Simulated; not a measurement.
## Vibrations at H_i in SrAl2S4 (Cccm)

Which modes are local to H_i in SrAl2S4 (Cccm), and how do they shift with mass?

Program: an electronic-structure code. Level of theory: plane-wave PAW DFT, PBEsol; finite-displacement force constants among the atoms nearest to a defect, the others at rest. Results are calculated unless marked as measured.

**1. The structure**

The cell holds 57 atoms: 8 Sr, 16 Al, 32 S and 1 H. Its edges and angles: a = 14.695 Å, b = 11.978 Å, c = 11.937 Å, α = 75.8°, β = 52.2°, γ = 52.0°. It derives from SrAl2S4 (space group Cccm). Nearest the centre at fractional (0.287, 0.713, 0.715): H57 at 1.43 Å, S26 at 1.46 Å, S30 at 1.98 Å, Al14 at 2.70 Å, Sr6 at 2.79 Å, Sr2 at 2.83 Å, Al10 at 2.88 Å, S48 at 3.12 Å. The cell carries charge +1.

The cell's shortest repeat is 11.8 Å.

**2. Vibrational modes, charge +1**

Displacing only the atoms next to the defect is far cheaper than the whole cell and serves for modes that stay there; each atom costs up to six self-consistent solves.

The 14 atoms nearest to the defect's light atom are displaced in turn, the others stay at rest.

Contents of phon.qp1.n14/input.yaml:

```yaml
crystal:
  lattice:
    - [0.0, 10.36681709, 10.41477452]
    - [5.91708563, 0.0, 10.41477452]
    - [5.91708563, 10.36681709, 0.0]
  atoms:
    - { symbol: Sr, position: [0.37145975779, 0.88003637146, 0.1273039807] }
    - { symbol: Sr, position: [0.3621804439, 0.90174292788, 0.6420979909] }
    - { symbol: Sr, position: [0.87407933714, 0.37485115093, 0.12739132143] }
    - { symbol: Sr, position: [0.87179136993, 0.37877594323, 0.62580346603] }
    - { symbol: Sr, position: [0.11970666212, 0.62643129778, 0.37636603201] }
    - { symbol: Sr, position: [0.11018787123, 0.62767837736, 0.89562199012] }
    - { symbol: Sr, position: [0.62438934357, 0.1251770446, 0.37623524245] }
    - { symbol: Sr, position: [0.62184333136, 0.12604650059, 0.87976235007] }
    - { symbol: Al, position: [0.11652421448, 0.88319647193, 0.11901066133] }
    - { symbol: Al, position: [0.10761465144, 0.89429995285, 0.6208740641] }
    - { symbol: Al, position: [0.61959272191, 0.3807825268, 0.11674547002] }
    - { symbol: Al, position: [0.61717151453, 0.37705043539, 0.6233511223] }
    - { symbol: Al, position: [0.38038779877, 0.61538428273, 0.36693321872] }
    - { symbol: Al, position: [0.37810898811, 0.6203561794, 0.88084352417] }
    - { symbol: Al, position: [0.87965414635, 0.11909385207, 0.38079865647] }
    - { symbol: Al, position: [0.87996134117, 0.12034247091, 0.88252136688] }
    - { symbol: Al, position: [0.36744671761, 0.13242859916, 0.37200424338] }
    - { symbol: Al, position: [0.36886082856, 0.13333343617, 0.87272636563] }
    - { symbol: Al, position: [0.86421894089, 0.63203402558, 0.37419883813] }
    - { symbol: Al, position: [0.86631429545, 0.63225017801, 0.87267754451] }
    - { symbol: Al, position: [0.12637634617, 0.369944045, 0.13734526866] }
    - { symbol: Al, position: [0.12616457435, 0.37578830131, 0.63329619045] }
    - { symbol: Al, position: [0.62543384285, 0.87033843173, 0.13745860019] }
    - { symbol: Al, position: [0.62944474705, 0.87279102618, 0.63454672516] }
    - { symbol: S, position: [0.321514379, 0.67936017268, 0.09051299794] }
    - { symbol: S, position: [0.31298580703, 0.65719022242, 0.5947876608] }
    - { symbol: S, position: [0.82168814618, 0.17814037831, 0.09288258829] }
    - { symbol: S, position: [0.82392855324, 0.17522746972, 0.59166781102] }
    - { symbol: S, position: [0.17270547514, 0.82546293365, 0.41123812217] }
    - { symbol: S, position: [0.17404859542, 0.82476334742, 0.90715938172] }
    - { symbol: S, position: [0.67286524908, 0.32414384035, 0.41191637235] }
    - { symbol: S, position: [0.67787949623, 0.32374306753, 0.90591925514] }
    - { symbol: S, position: [0.33832434491, 0.16115218128, 0.07911751548] }
    - { symbol: S, position: [0.33861998995, 0.1681956186, 0.5755470368] }
    - { symbol: S, position: [0.83548958234, 0.65875574534, 0.08006064652] }
    - { symbol: S, position: [0.83798916333, 0.65976052826, 0.57781218893] }
    - { symbol: S, position: [0.15629033351, 0.3424172573, 0.42903103714] }
    - { symbol: S, position: [0.15632285376, 0.34151528723, 0.93128489901] }
    - { symbol: S, position: [0.6545241072, 0.84492138087, 0.43186291674] }
    - { symbol: S, position: [0.65508903938, 0.84287121515, 0.93158117006] }
    - { symbol: S, position: [0.41341438296, 0.9182599779, 0.34192369297] }
    - { symbol: S, position: [0.41700816943, 0.91976523556, 0.83721821225] }
    - { symbol: S, position: [0.91277274003, 0.41896097892, 0.33720803859] }
    - { symbol: S, position: [0.91581607681, 0.41901685613, 0.83416292359] }
    - { symbol: S, position: [0.08030623129, 0.08385536321, 0.1681325317] }
    - { symbol: S, position: [0.08320609553, 0.08341413507, 0.66897620337] }
    - { symbol: S, position: [0.58075601888, 0.58384227461, 0.16761673059] }
    - { symbol: S, position: [0.57306677459, 0.58796667487, 0.66072443817] }
    - { symbol: S, position: [0.07783646924, 0.58357017179, 0.17364376177] }
    - { symbol: S, position: [0.07839820799, 0.58790474807, 0.67183049964] }
    - { symbol: S, position: [0.58154616069, 0.0812970774, 0.1701710082] }
    - { symbol: S, position: [0.58142725066, 0.08527892776, 0.67072299787] }
    - { symbol: S, position: [0.41624787458, 0.41545175144, 0.32501084673] }
    - { symbol: S, position: [0.41382577288, 0.41844386445, 0.83668866325] }
    - { symbol: S, position: [0.91615128043, 0.91813187404, 0.33197544265] }
    - { symbol: S, position: [0.91761765223, 0.91801544197, 0.83385735813] }
    - { symbol: H, position: [0.42233829138, 0.64539935049, 0.57298647409] }
  host:
    repeats: [1, 1, 1]
    atoms:
      - { symbol: Sr, position: [0.375, 0.875, 0.125] }
      - { symbol: Sr, position: [0.375, 0.875, 0.625] }
      # ... 54 more atoms of the perfect host
total_charge: 1
basis:
  ecutwfc: 420
  xc_grid: 2
hamiltonian:
  xc: pbesol
kpoints:
  mp_grid: { grid: [1, 1, 1] }
scf:
  occupations: { method: fermi_dirac, width: 0.01 }
  max_iter: 60
output: {}
checkpoint:
  read: "../qp1.relax_smeared.run"
  write: "../phon.qp1.n14.run"
  compress: false
  write_wavefunctions: false
  write_every: 100000
phonons:
  supercell: [1, 1, 1]
  displaced_sites: [1, 5, 9, 11, 12, 13, 25, 29, 30, 40, 46, 47, 53, 56]
```

On the command line:

```sh
$ dft run input.yaml --threads 4 --pin off --max-ram 7536MiB --backend cpu --events-out ev --progress --plain --runs-dir out
```

Numbers of over 12 decimals in the logs are rounded to 6 here.

Log:

```text
[... repeated set-up lines and file paths are left out, and long positions are rounded to six places ...]
Engine: dft, x86_64-unknown-linux-gnu
Pseudopotentials: kind: paw
Pseudopotential: Sr, paw, valence charge 10, recommended cutoff 420 eV (normal), Sr.paw
Pseudopotential: Al, paw, valence charge 3, recommended cutoff 420 eV (normal), Al.paw
Pseudopotential: S, paw, valence charge 6, recommended cutoff 420 eV (normal), S.paw
Pseudopotential: H, paw, valence charge 1, recommended cutoff 420 eV (normal), H.paw
Functional definition: PBEsol
  exchange = pbesol_x
  correlation = pbesol_c
Crystal: 57 atoms, lattice volume = 1277.713 Å³
Basis set: ecut = 420 eV, 24919 PW (Γ), exchange–correlation on 200×162×160 points (8 copies of the dense FFT grid, shifted against one another)
Bands: 217, of which v1, the nominal top of the filled ones, is band 160 counted from 1 (159 counted from 0)
Symmetry: 1 space group operations
k-points: 1
Non-local potential: Sr, projectors of the file, l = 0: 3, l = 1: 2, l = 2: 2
Non-local potential: Al, projectors of the file, l = 0: 2, l = 1: 2, l = 2: 1
Non-local potential: S, projectors of the file, l = 0: 2, l = 1: 2, l = 2: 2
Non-local potential: H, projectors of the file, l = 0: 2, l = 1: 1
PAW form: soft (Blöchl's): semilocal exchange-correlation on the pseudo side does not see the compensation charge
PAW frozen core: Sr, regenerated for the run's functional, and the local potential with it (the file was generated under x = pbe(κ = 0.804, μ = 0.219515), c = pbe(β = 0.066725))
PAW frozen core: Al, regenerated for the run's functional, and the local potential with it (the file was generated under x = pbe(κ = 0.804, μ = 0.219515), c = pbe(β = 0.066725))
PAW frozen core: S, regenerated for the run's functional, and the local potential with it (the file was generated under x = pbe(κ = 0.804, μ = 0.219515), c = pbe(β = 0.066725))
PAW one-centre angular grid: Sr, 110 points (default); XC on 64 Gauss nodes
PAW one-centre angular grid: Al, 110 points (default); XC on 64 Gauss nodes
PAW one-centre angular grid: S, 110 points (default); XC on 64 Gauss nodes
PAW one-centre angular grid: H, 110 points (default); XC on 64 Gauss nodes
Initial density: read from a saved state, or passed on in memory by an earlier SCF of this step, an earlier step, the calling program or the single point that the run made first
Initial wavefunctions: those read from a saved state, or passed on in memory by an earlier step or the calling program
Functional: x = pbesol(κ = 0.804, μ = 0.123457), c = pbesol(β = 0.046)
iter 1 solved again at ethr=6.91e-12 eV; its pass at ethr=3.10e-3 eV (dr2=2.21e-8 eV) is discarded
SCF iter   1: F=—  HF=-64750.197691 eV  |F-HF|=—  |Δ(HF+E_count)|=         —  Δρ=9.72e-7  dr2=2.20e-8  ethr=6.91e-12  ⟨swp⟩=3.0  Hψ=607  notcnv=0
preconditioner: auto → Resta (q_TF=auto, 2.166 Å⁻¹)  ε∞=3.5  [insulator: Δε(μ)=3.423 eV  Ē_g=11.391 eV  σ=0.010 eV  W_gap=1.00  n_scr=192 (ndim 8)  ℏωp=18.1 eV  f_vac=0.036  D(μ)=0.00/eV (n_scr^D=0)  ε∞_Penn≈3.5]
SCF iter   2: F=—  HF=-64750.197691 eV  |F-HF|=—  |Δ(HF+E_count)|=   2.04e-9  Δρ=5.27e-7  dr2=5.53e-9  ethr=6.87e-12  ⟨swp⟩=2.0  Hψ=243  notcnv=0
SCF iter   3: F=—  HF=-64750.197691 eV  |F-HF|=—  |Δ(HF+E_count)|=   3.58e-9  Δρ=2.03e-7  dr2=1.01e-9  ethr=1.73e-12  ⟨swp⟩=2.0  Hψ=328  notcnv=0
SCF iter   4: F=-64750.197691 eV  HF=-64750.197691 eV  |F-HF|=3.64e-11  |Δ(HF+E_count)|=  9.39e-10  Δρ=3.40e-8  dr2=3.27e-11  ethr=1.00e-12  ⟨swp⟩=4.0  Hψ=981  notcnv=0
SCF 1 converged in 4 iterations: F = -64750.197691 eV  dr2 = 3.27e-11
[...]
SCF 2 converged in 8 iterations: F = -64750.197633 eV  dr2 = 1.12e-12
[...]
SCF 3 converged in 5 iterations: F = -64750.197645 eV  dr2 = 4.01e-12
[...]
SCF 4 converged in 8 iterations: F = -64750.197675 eV  dr2 = 1.19e-12
[...]
SCF 9 converged in 5 iterations: F = -64750.197683 eV  dr2 = 2.84e-12
[...]
SCF 10 converged in 7 iterations: F = -64750.197679 eV  dr2 = 6.01e-12
[...]
SCF 11 converged in 5 iterations: F = -64750.197674 eV  dr2 = 3.05e-12
[...]
SCF 12 converged in 7 iterations: F = -64750.197676 eV  dr2 = 5.40e-12
[...]
SCF 13 converged in 5 iterations: F = -64750.197670 eV  dr2 = 2.87e-12
[...]
SCF 14 converged in 7 iterations: F = -64750.197664 eV  dr2 = 3.46e-12
[...]
SCF 81 converged in 4 iterations: F = -64750.197660 eV  dr2 = 5.92e-12
[...]
SCF 82 converged in 8 iterations: F = -64750.197657 eV  dr2 = 1.07e-12
[...]
SCF 83 converged in 5 iterations: F = -64750.197648 eV  dr2 = 5.66e-12
[...]
SCF 84 converged in 7 iterations: F = -64750.197679 eV  dr2 = 3.45e-12
[...]
SCF 85 converged in 5 iterations: F = -64750.197678 eV  dr2 = 3.39e-12
SCF converged after 4 iterations
Free energy (F): -64750.197691 eV
Harris-Foulkes:  -64750.197691 eV  (|F-HF|=3.64e-11)
Internal energy: -64750.197691 eV  (E = F + TS)
E sigma→0 (E₀):  -64750.197691 eV
Fermi energy:    6.201421 eV
--- Per-component energies (eV) ---
  E_band       = -985.204828
  E_kinetic    = 5787.384721
  E_local      = -10274.732071  (includes V_loc(G=0)·N_el)
  E_nonlocal   = 2702.038960
  E_hartree    = 2968.161871
  E_xc         = -5101.983922
  E_vxc        = -4583.737117  (∫ρ·V_xc dr)
  E_paw        = -47127.543972  (= ΣΔE_a)
  E_vpaw       = -552.482001  (= ΣTr[D̂ρ^β])
  E_aug_tail   = -0.001102  (compensation charges beyond the density's cutoff)
  E_ewald      = -13706.885557
  E_core_change = 3.363381  (= ΣΔE_core)
  E_smearing   = -0.000000  (= −TS)
  E_closure    = 0.000000  (closes the sum)
  E_deformation_potential = 12.312432  (in the stress; not in F)
  Σ components = -64750.197691   (vs F -64750.197691, Δ=0.00e0)
--- Forces (eV/Å), atoms counted from 1 ---
  atom   1  Sr    -0.00088979     0.00140968    -0.00068254
  atom   2  Sr     0.00176071    -0.00119079     0.00137673
  [... 3 atoms left out ...]
  atom   6  Sr    -0.00030104     0.00098433     0.00120480
  [... 3 atoms left out ...]
  atom  10  Al    -0.00223390     0.00339231    -0.00177156
  [... 1 atom left out ...]
  atom  12  Al    -0.00031872     0.00001690     0.00180848
  [... 1 atom left out ...]
  atom  14  Al    -0.00051408    -0.00001226     0.00155041
  [... 11 atoms left out ...]
  atom  26  S      0.00225951    -0.00642919    -0.00172842
  [... 3 atoms left out ...]
  atom  30  S      0.00044573    -0.00090029    -0.00042306
  [... 17 atoms left out ...]
  atom  48  S      0.00093481    -0.00083735    -0.00204174
  [... 5 atoms left out ...]
  atom  54  S      0.00068587    -0.00024831    -0.00270408
  [... 2 atoms left out ...]
  atom  57  H     -0.00070470     0.00103633     0.00236884
  max |Σ_I F_I| component: 1.16e-6 eV/Å
--- Band table (eV) ---
  k-point 0: bands = ["-29.1504", "-29.0151", "-29.0068", "-28.9792", [... 209 left out ...] "10.6910", "10.7172", "10.7526", "10.7658"]
--- Phonons: 84 displaced members + reference (amplitude 0.0025 Å, Σ member SCF iterations 519) ---
  symmetry images taken by strict's conditions (phonons.symmetry_images: auto; settled by no image being taken that strict refuses)
  force constants formed among 14 of 57 sites (Sr 1, Sr 5, Al 9, Al 11, Al 12, Al 13, S 25, S 29, S 30, S 40, S 46, S 47, S 53, H 56); the other 43 at rest. The modes move the named sites alone.
  the frequencies, the zero-point energy and the sums are of the block with the acoustic sum rule laid on its rows. Row sums over every site: 5.1e-4 eV/Å² at the most
  transpose residual: 1.5e-4 eV/Å²
  largest component of a force at the reference: 6.4e-3 eV/Å on a named site, 3.5e-3 eV/Å on a site at rest
  frequencies among the named sites at Γ of the cell (cm⁻¹): 82.04 84.93 96.09 106.12 110.63 117.68 123.31 133.74 134.20 137.72 145.38 151.59 157.96 163.12 165.29 186.13 191.27 200.76 217.52 223.67 251.89 260.90 270.84 275.04 288.48 296.39 313.61 324.37 [...]
  unstable modes among the named sites: 0
  frequencies as built, with no sum rule (cm⁻¹): 82.04 84.93 96.09 106.12 110.63 117.67 123.31 133.74 134.19 137.72 145.37 151.59 157.96 163.12 165.29 186.13 191.27 200.76 217.52 223.67 251.89 260.90 270.84 275.04 288.48 296.39 313.61 324.37 348.39 361.45 [...]
  zero-point energy: 0.820450 eV/cell   skipped modes (ω ≤ 0): 0
  not written: the harmonic force-constant file, the file of eigenvectors (these modes' are written with the force constants), the density of states and the dispersion, which are of every site
```

Run time: 3.1 min. Hardware: 4 threads of AMD EPYC 9R45, shared host; peak memory 1.5 GiB; 11 min of CPU time.

In the SCF lines HF is the Harris–Foulkes energy and dr2 the Hartree energy of the density residual, in eV; the loop may stop once dr2 is under the threshold and the program's other checks hold. Hψ counts applications of the Hamiltonian.

Frequencies (cm⁻¹): 82, 85, 96, 106, 111, 118, 123, 134, 134, 138, 145, 152, 158, 163, 165, 186, 191, 201, 218, 224, 252, 261, 271, 275, 288, 296, 314, 324, 348, 361, 363, 389, 392, 405, 431, 439, 449, 461, 486, 507, 640, 2351.

The highest modes, neighbours within 0.3 cm⁻¹ together, with the atoms that hold the largest share of the mass-weighted motion:

| mode (cm⁻¹) | modes | mostly on | share |
| --- | --- | --- | --- |
| 2351 | 1 | H57 | 0.97 |
| 640 | 1 | H57 | 0.94 |
| 507 | 1 | H57 | 0.45 |
| 486 | 1 | 3 Al atoms | 0.68 |
| 461 | 1 | 3 Al atoms | 0.54 |
| 449 | 1 | 4 Al atoms | 0.46 |
| 439 | 1 | 2 Al atoms | 0.67 |
| 431 | 1 | Al10 | 0.71 |
| 405 | 1 | 4 Al atoms | 0.63 |
| 392 | 1 | 4 Al atoms | 0.58 |
| 389 | 1 | 3 Al atoms | 0.56 |
| 363 | 1 | 2 Al atoms | 0.77 |

Displacements in the mode at 2351 cm⁻¹, the longest set to 1:

| atom | x | y | z |
| --- | --- | --- | --- |
| H57 | 0.14 | -0.63 | -0.77 |
| S26 | 0.00 | 0.02 | 0.02 |

The same force constants with one atom's mass changed (harmonic; one of equivalent atoms and modes; a selection: the three modes with most weight on each atom were tried, and rows pass where the shift fits the atom's share). 0.113 u is the muon, whose zero-point motion makes the harmonic value poor.

| atom | mass (u) | new mass (u) | mode (cm⁻¹) | with the new mass (cm⁻¹) | old over new |
| --- | --- | --- | --- | --- | --- |
| H57 | 1.008 | 0.113 | 2352 | 6912 | 0.340 |
| H57 | 1.008 | 0.113 | 640 | 1870 | 0.342 |
| H57 | 1.008 | 2.014 | 2352 | 1690 | 1.392 |
| H57 | 1.008 | 2.014 | 640 | 464 | 1.380 |
| H57 | 1.008 | 3.016 | 2352 | 1402 | 1.677 |
| H57 | 1.008 | 3.016 | 640 | 386 | 1.658 |
| S48 | 32.060 | 33.968 | 314 | 311 | 1.007 |
| S26 | 32.060 | 33.968 | 261 | 258 | 1.010 |
| S26 | 32.060 | 33.968 | 165 | 163 | 1.015 |
| S26 | 32.060 | 33.968 | 152 | 150 | 1.013 |
| S48 | 32.060 | 33.968 | 134 | 133 | 1.008 |
| S48 | 32.060 | 33.968 | 106 | 105 | 1.011 |

**3. Fewer atoms displaced**

How many atoms must move for the mode to settle, and what does each cost?

The input phon.qp1.n1/input.yaml has the atoms of phon.qp1.n14/input.yaml; these sections differ:

```yaml
checkpoint:
  read: "../qp1.relax_smeared.run"
  write: "../phon.qp1.n1.run"
  compress: false
  write_wavefunctions: false
  write_every: 100000
phonons:
  supercell: [1, 1, 1]
  displaced_sites: [56]
```

Log:

```text
[...]
Crystal: 57 atoms, lattice volume = 1277.713 Å³
Basis set: ecut = 420 eV, 24919 PW (Γ), exchange–correlation on 200×162×160 points (8 copies of the dense FFT grid, shifted against one another)
Bands: 217, of which v1, the nominal top of the filled ones, is band 160 counted from 1 (159 counted from 0)
[... 1 set-up line as in the run before ...]
k-points: 1
[...]
--- Band table (eV) ---
[...]
force constants formed among 1 of 57 sites (H 56); the other 56 at rest. The modes move the named sites alone.
[...]
transpose residual: 3.7e-5 eV/Å²
[...]
frequencies among the named sites at Γ of the cell (cm⁻¹): 464.00 626.21 2313.98
  unstable modes among the named sites: 0
  frequencies as built, with no sum rule (cm⁻¹): 464.01 626.17 2313.98
  zero-point energy: 0.211033 eV/cell   skipped modes (ω ≤ 0): 0
[...]
[key lines of the parts left out:]
SCF converged after 4 iterations
Free energy (F): -64750.197691 eV
Fermi energy:    6.201421 eV
```

The job ended after 17 s (4 threads; peak memory 1.4 GiB; 60 s of CPU time).

The three highest modes against the number of displaced atoms:

| atoms | modes (cm⁻¹) | time |
| --- | --- | --- |
| 1 | 2314, 626, 464 | 17 s |
| 2 | 2351, 633, 471 | 30 s |
| 4 | 2351, 633, 472 | 57 s |
| 8 | 2351, 637, 489 | 1.8 min |
| 14 | 2351, 640, 507 | 3.1 min |

**4. What came out**

```yaml
atoms_displaced: 14
highest_modes: 2351, 640, 507, 486 cm⁻¹
highest_mode_lies_on: H57, share 0.97
```

**Reading.** The highest mode among the displaced atoms lies at 2351 cm⁻¹, with a share of 0.97 on H57. More than 3 % above the host's highest zone-centre mode (512 cm⁻¹, from a linear-response run of the host's unit cell, which may be at another functional or a lower cutoff, so it is good to some per cent) lie 2351 cm⁻¹ (H57), 640 cm⁻¹ (H57). A mode above the host's spectrum can't spread into the crystal, and holding atoms can only lower the highest mode, so that one is local unless the host has higher modes off the zone centre. In the relaxed cell the nearest neighbours of H57 are S26 at 1.38 Å, S48 at 2.66 Å and Sr2 at 2.81 Å. Deuterium moves the 2352 cm⁻¹ mode to 1690 cm⁻¹, a ratio of 1.392 against √2 = 1.414 for a hydrogen on a fixed wall. These values are harmonic: anharmonicity lowers a free stretch of hydrogen by some per cent, and for hydrogen in a short hydrogen bond or a bridge it is much larger. The highest mode is within 1 % of its last value from 2 atoms on, at 30 s against 3.1 min. Limits: harmonic modes at zero temperature, the far atoms held, one cell of 57 atoms sampled at the zone centre, and PBEsol's own bond lengths, which move frequencies by a few per cent.

[Logs are printed without paths, hosts, clocks, repeated set-up lines and the standing remarks that a program may print on its own settings, such as how far it seeks lower states.]

[Hosts, paths, dates, database ids (printed as entryN), source tags and the programs' standing remarks are cut or masked in the printed files.]

[For some hosts the program warned that the k-mesh of the response run may be too coarse for force constants and the static dielectric constant; such warnings are not shown here.]
